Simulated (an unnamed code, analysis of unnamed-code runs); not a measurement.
**BaMnO3 (P6_3mc): a line between two O sites for an added hole**

Question: does an added hole stay on the O atom where it is started in BaMnO3 (P6_3mc), and if so, how high is the barrier for a hop to another O site nearby? Model: a cell of 60 host atoms.

Calculated with the unnamed code; plane-wave PAW DFT, PBEsol+U; relaxation of all atoms of a supercell at fixed charge in a uniform background; PAW set soft_1.

## Step 1: The starting structure

The cell holds 60 atoms: 12 Ba, 12 Mn and 36 O. Its edges and angles: a = 9.808 Å, b = 9.808 Å, c = 9.738 Å, α = 90.0°, β = 90.0°, γ = 120.0°. It derives from BaMnO3 (space group P6_3mc). Nearest the centre at fractional (0.741, 0.483, 0.479): Mn12 at 1.27 Å, O54 at 1.42 Å, O18 at 1.42 Å, O20 at 2.29 Å, O60 at 2.29 Å, Ba3 at 2.46 Å, Ba34 at 2.69 Å, Mn9 at 2.74 Å.

Hubbard terms: Mn d 4.5 eV, O p 7.0 eV. They were chosen, not fitted, to curb self-interaction in the shells named, the trial site's among them. The two sites are O54 and O18. The cell's shortest repeat is 9.7 Å. The host's moments were started antiferromagnetic in the unit cell, high spin.

## Step 2: The cell without the carrier

The neutral cell is relaxed first, from small random displacements, so that bond lengths and moments with the carrier can be set beside those of a relaxed cell without it.

The input, neutral.relax/input.yaml:

```yaml
crystal:
  lattice:
    - [8.49401993, 4.90402469, 0.0]
    - [-8.49401993, 4.90402469, 0.0]
    - [0.0, 0.0, 9.73847482]
  atoms:
    - { symbol: Ba, position: [0.0, 0.333333, 0.379357] }
    - { symbol: Ba, position: [0.333333, 0.0, 0.379357] }
    - { symbol: Ba, position: [0.666667, 0.666667, 0.379357] }
    - { symbol: Ba, position: [0.0, 0.666667, 0.129364] }
    - { symbol: Ba, position: [0.333333, 0.333333, 0.129364] }
    - { symbol: Ba, position: [0.666667, 0.0, 0.129364] }
    - { symbol: Mn, position: [0.0, 0.0, 0.230241], spin: 3.0 }
    - { symbol: Mn, position: [0.333333, 0.666667, 0.230241], spin: 3.0 }
    - { symbol: Mn, position: [0.666667, 0.333333, 0.230241], spin: 3.0 }
    - { symbol: Mn, position: [0.0, 0.0, 0.480241], spin: -3.0 }
    - { symbol: Mn, position: [0.333333, 0.666667, 0.480241], spin: -3.0 }
    - { symbol: Mn, position: [0.666667, 0.333333, 0.480241], spin: -3.0 }
    - { symbol: O, position: [0.0, 0.850464, 0.354485] }
    - { symbol: O, position: [0.333333, 0.51713, 0.354485] }
    - { symbol: O, position: [0.666667, 0.183797, 0.354485] }
    - { symbol: O, position: [0.149536, 0.149536, 0.354485] }
    - { symbol: O, position: [0.48287, 0.816203, 0.354485] }
    - { symbol: O, position: [0.816203, 0.48287, 0.354485] }
    - { symbol: O, position: [0.183797, 0.666667, 0.354485] }
    - { symbol: O, position: [0.51713, 0.333333, 0.354485] }
    - { symbol: O, position: [0.850464, 0.0, 0.354485] }
    - { symbol: O, position: [0.0, 0.149536, 0.104485] }
    - { symbol: O, position: [0.333333, 0.816203, 0.104485] }
    - { symbol: O, position: [0.666667, 0.48287, 0.104485] }
    - { symbol: O, position: [0.183797, 0.51713, 0.104485] }
    - { symbol: O, position: [0.51713, 0.183797, 0.104485] }
    - { symbol: O, position: [0.850464, 0.850464, 0.104485] }
    - { symbol: O, position: [0.149536, 0.0, 0.104485] }
    - { symbol: O, position: [0.48287, 0.666667, 0.104485] }
    - { symbol: O, position: [0.816203, 0.333333, 0.104485] }
    - { symbol: Ba, position: [0.0, 0.333333, 0.879357] }
    - { symbol: Ba, position: [0.333333, 0.0, 0.879357] }
    - { symbol: Ba, position: [0.666667, 0.666667, 0.879357] }
    - { symbol: Ba, position: [0.0, 0.666667, 0.629364] }
    - { symbol: Ba, position: [0.333333, 0.333333, 0.629364] }
    - { symbol: Ba, position: [0.666667, 0.0, 0.629364] }
    - { symbol: Mn, position: [0.0, 0.0, 0.730241], spin: 3.0 }
    - { symbol: Mn, position: [0.333333, 0.666667, 0.730241], spin: 3.0 }
    - { symbol: Mn, position: [0.666667, 0.333333, 0.730241], spin: 3.0 }
    - { symbol: Mn, position: [0.0, 0.0, 0.980241], spin: -3.0 }
    - { symbol: Mn, position: [0.333333, 0.666667, 0.980241], spin: -3.0 }
    - { symbol: Mn, position: [0.666667, 0.333333, 0.980241], spin: -3.0 }
    - { symbol: O, position: [0.0, 0.850464, 0.854485] }
    - { symbol: O, position: [0.333333, 0.51713, 0.854485] }
    - { symbol: O, position: [0.666667, 0.183797, 0.854485] }
    - { symbol: O, position: [0.149536, 0.149536, 0.854485] }
    - { symbol: O, position: [0.48287, 0.816203, 0.854485] }
    - { symbol: O, position: [0.816203, 0.48287, 0.854485] }
    - { symbol: O, position: [0.183797, 0.666667, 0.854485] }
    - { symbol: O, position: [0.51713, 0.333333, 0.854485] }
    - { symbol: O, position: [0.850464, 0.0, 0.854485] }
    - { symbol: O, position: [0.0, 0.149536, 0.604485] }
    - { symbol: O, position: [0.333333, 0.816203, 0.604485] }
    - { symbol: O, position: [0.666667, 0.48287, 0.604485] }
    - { symbol: O, position: [0.183797, 0.51713, 0.604485] }
    - { symbol: O, position: [0.51713, 0.183797, 0.604485] }
    - { symbol: O, position: [0.850464, 0.850464, 0.604485] }
    - { symbol: O, position: [0.149536, 0.0, 0.604485] }
    - { symbol: O, position: [0.48287, 0.666667, 0.604485] }
    - { symbol: O, position: [0.816203, 0.333333, 0.604485] }
basis:
  ecutwfc: 420
  xc_grid: 2
hamiltonian:
  xc: pbesol
  hubbard:
    sites: [{ species: Mn, l: d, u_eff: 4.5 }, { species: O, l: p, u_eff: 7.0 }]
    projectors: ortho-atomic
  pseudopotentials: { kind: paw, paw: { folder: soft_1 }, xc_functional: pbe }
kpoints:
  mp_grid: { grid: [1, 1, 1] }
magnetization:
  spin_polarized: true
  initial_magnetization: 0
  spin_locking: { lock_magnetization: hard }
scf:
  occupations: { method: fermi_dirac, width: 0.01 }
  max_iter: 120
  lower_state_search: "off"
output:
  forces: true
relax:
  f_tol: 0.02
  max_steps: 70
  random_displacement: { amplitude: 0.04, seed: 1166 }
checkpoint:
  write: "../neutral.relax.run"
  compress: false
  write_wavefunctions: true
  write_every: 100000
```

Command:

```
$ dft run input.yaml --threads 8 --pin off --max-ram 17899MiB --backend cpu --events-out ev --progress --plain --runs-dir out
```

Numbers of over 12 decimals in the logs are rounded to 6 here.

The program printed:

```text
[... repeated set-up lines and file paths are left out, and long positions are rounded to six places ...]
Engine: dft, aarch64-unknown-linux-gnu
Pseudopotentials: kind: paw
Pseudopotential: Ba, paw, valence charge 10, recommended cutoff 420 eV (normal), soft_1/Ba.paw
Pseudopotential: Mn, paw, valence charge 15, recommended cutoff 420 eV (normal), soft_1/Mn.paw
Pseudopotential: O, paw, valence charge 6, recommended cutoff 420 eV (normal), soft_1/O.paw
Functional definition: PBEsol
  exchange = pbesol_x
  correlation = pbesol_c
Crystal: 60 atoms, lattice volume = 811.310 Å³
Basis set: ecut = 420 eV, 15885 PW (Γ), exchange–correlation on 144×144×144 points (8 copies of the dense FFT grid, shifted against one another)
Bands: 318, of which v1, the nominal top of the filled ones, is band 258 counted from 1 (257 counted from 0)
Symmetry: 1 space group operations
k-points: 1
Non-local potential: Ba, projectors of the file, l = 0: 3, l = 1: 2, l = 2: 2, l = 3: 2
Non-local potential: Mn, projectors of the file, l = 0: 3, l = 1: 2, l = 2: 3, l = 3: 1
Non-local potential: O, projectors of the file, l = 0: 2, l = 1: 2, l = 2: 1
PAW form: soft (Blöchl's): semilocal exchange-correlation on the pseudo side does not see the compensation charge
PAW frozen core: Ba, regenerated for the run's functional, and the local potential with it (the file was generated under x = pbe(κ = 0.804, μ = 0.219515), c = pbe(β = 0.066725))
PAW frozen core: Mn, regenerated for the run's functional, and the local potential with it (the file was generated under x = pbe(κ = 0.804, μ = 0.219515), c = pbe(β = 0.066725))
[...]
atom  20  O      0.00410007     0.00224870    -0.00130447
  [... 13 atoms left out ...]
  atom  34  Ba    -0.00176270     0.00072631    -0.00025490
  [... 4 atoms left out ...]
  atom  39  Mn     0.00226264     0.00196896     0.00052048
  [... 14 atoms left out ...]
  atom  54  O     -0.00056868     0.00009744    -0.00046814
  [... 5 atoms left out ...]
  atom  60  O     -0.00207617    -0.00024564     0.00113700
  max |Σ_I F_I| component: 3.35e-4 eV/Å
--- Band table (eV) ---
  k-point 0 ↑: bands = ["-73.2555", "-73.2552", "-73.2538", "-73.2532", [... 310 left out ...] "16.2225", "16.2240", "16.3864", "16.3870"]
  k-point 0 ↓: bands = ["-73.2554", "-73.2550", "-73.2538", "-73.2534", [... 310 left out ...] "16.2223", "16.2245", "16.3866", "16.3870"]
Occupation matrices written to <dir>
--- Relaxed structure (4 steps of the walk, 4 accepted, 0 SCFs on fresh bases) ---
  F+E_penalty+E_count = -136890.89501799 eV   max|allowed force component| = 6.436e-3 eV/Å
  atoms:
    - { symbol: Ba, position: [0.000409, 0.333912, 0.390637] }
    - { symbol: Ba, position: [0.333798, 0.000605, 0.390537] }
    - { symbol: Ba, position: [0.667061, 0.667178, 0.390626] }
[...]
- { symbol: Mn, position: [0.667068, 0.333890, 0.228304] }
[...]
- { symbol: Mn, position: [0.667122, 0.333897, 0.478302] }
[...]
- { symbol: O, position: [0.667071, 0.185568, 0.351762] }
[...]
- { symbol: O, position: [0.815418, 0.482194, 0.351785] }
    [... 1 atom left out ...]
    - { symbol: O, position: [0.518776, 0.333911, 0.351810] }
    [... 13 atoms left out ...]
    - { symbol: Ba, position: [0.000421, 0.667166, 0.640629] }
    [... 4 atoms left out ...]
    - { symbol: Mn, position: [0.667089, 0.333882, 0.728298] }
    [... 14 atoms left out ...]
    - { symbol: O, position: [0.667153, 0.482204, 0.601791] }
    [... 5 atoms left out ...]
    - { symbol: O, position: [0.815403, 0.333844, 0.601780] }
[key lines of the parts left out:]
SCF converged after 10 iterations
Magnetization: 0.0000 μB (258.0000 up, 258.0000 down)
Free energy (F): -136890.895018 eV
Fermi energy:    8.757519 (↑ 8.757529, ↓ 8.757510) eV
```

It took 36 s on 8 threads of Arm Neoverse V2, shared host; peak memory 1.9 GiB.

The largest displacement from an ideal site is 0.112 Å.

(Part 1 of 3 ends here.)

[Logs are printed without paths, hosts, clocks, repeated set-up lines and the standing remarks that a program may print on its own settings, such as how far it seeks lower states.]

[Hosts, paths, dates, database ids (printed as entryN), source tags and the programs' standing remarks are cut or masked in the printed files.]
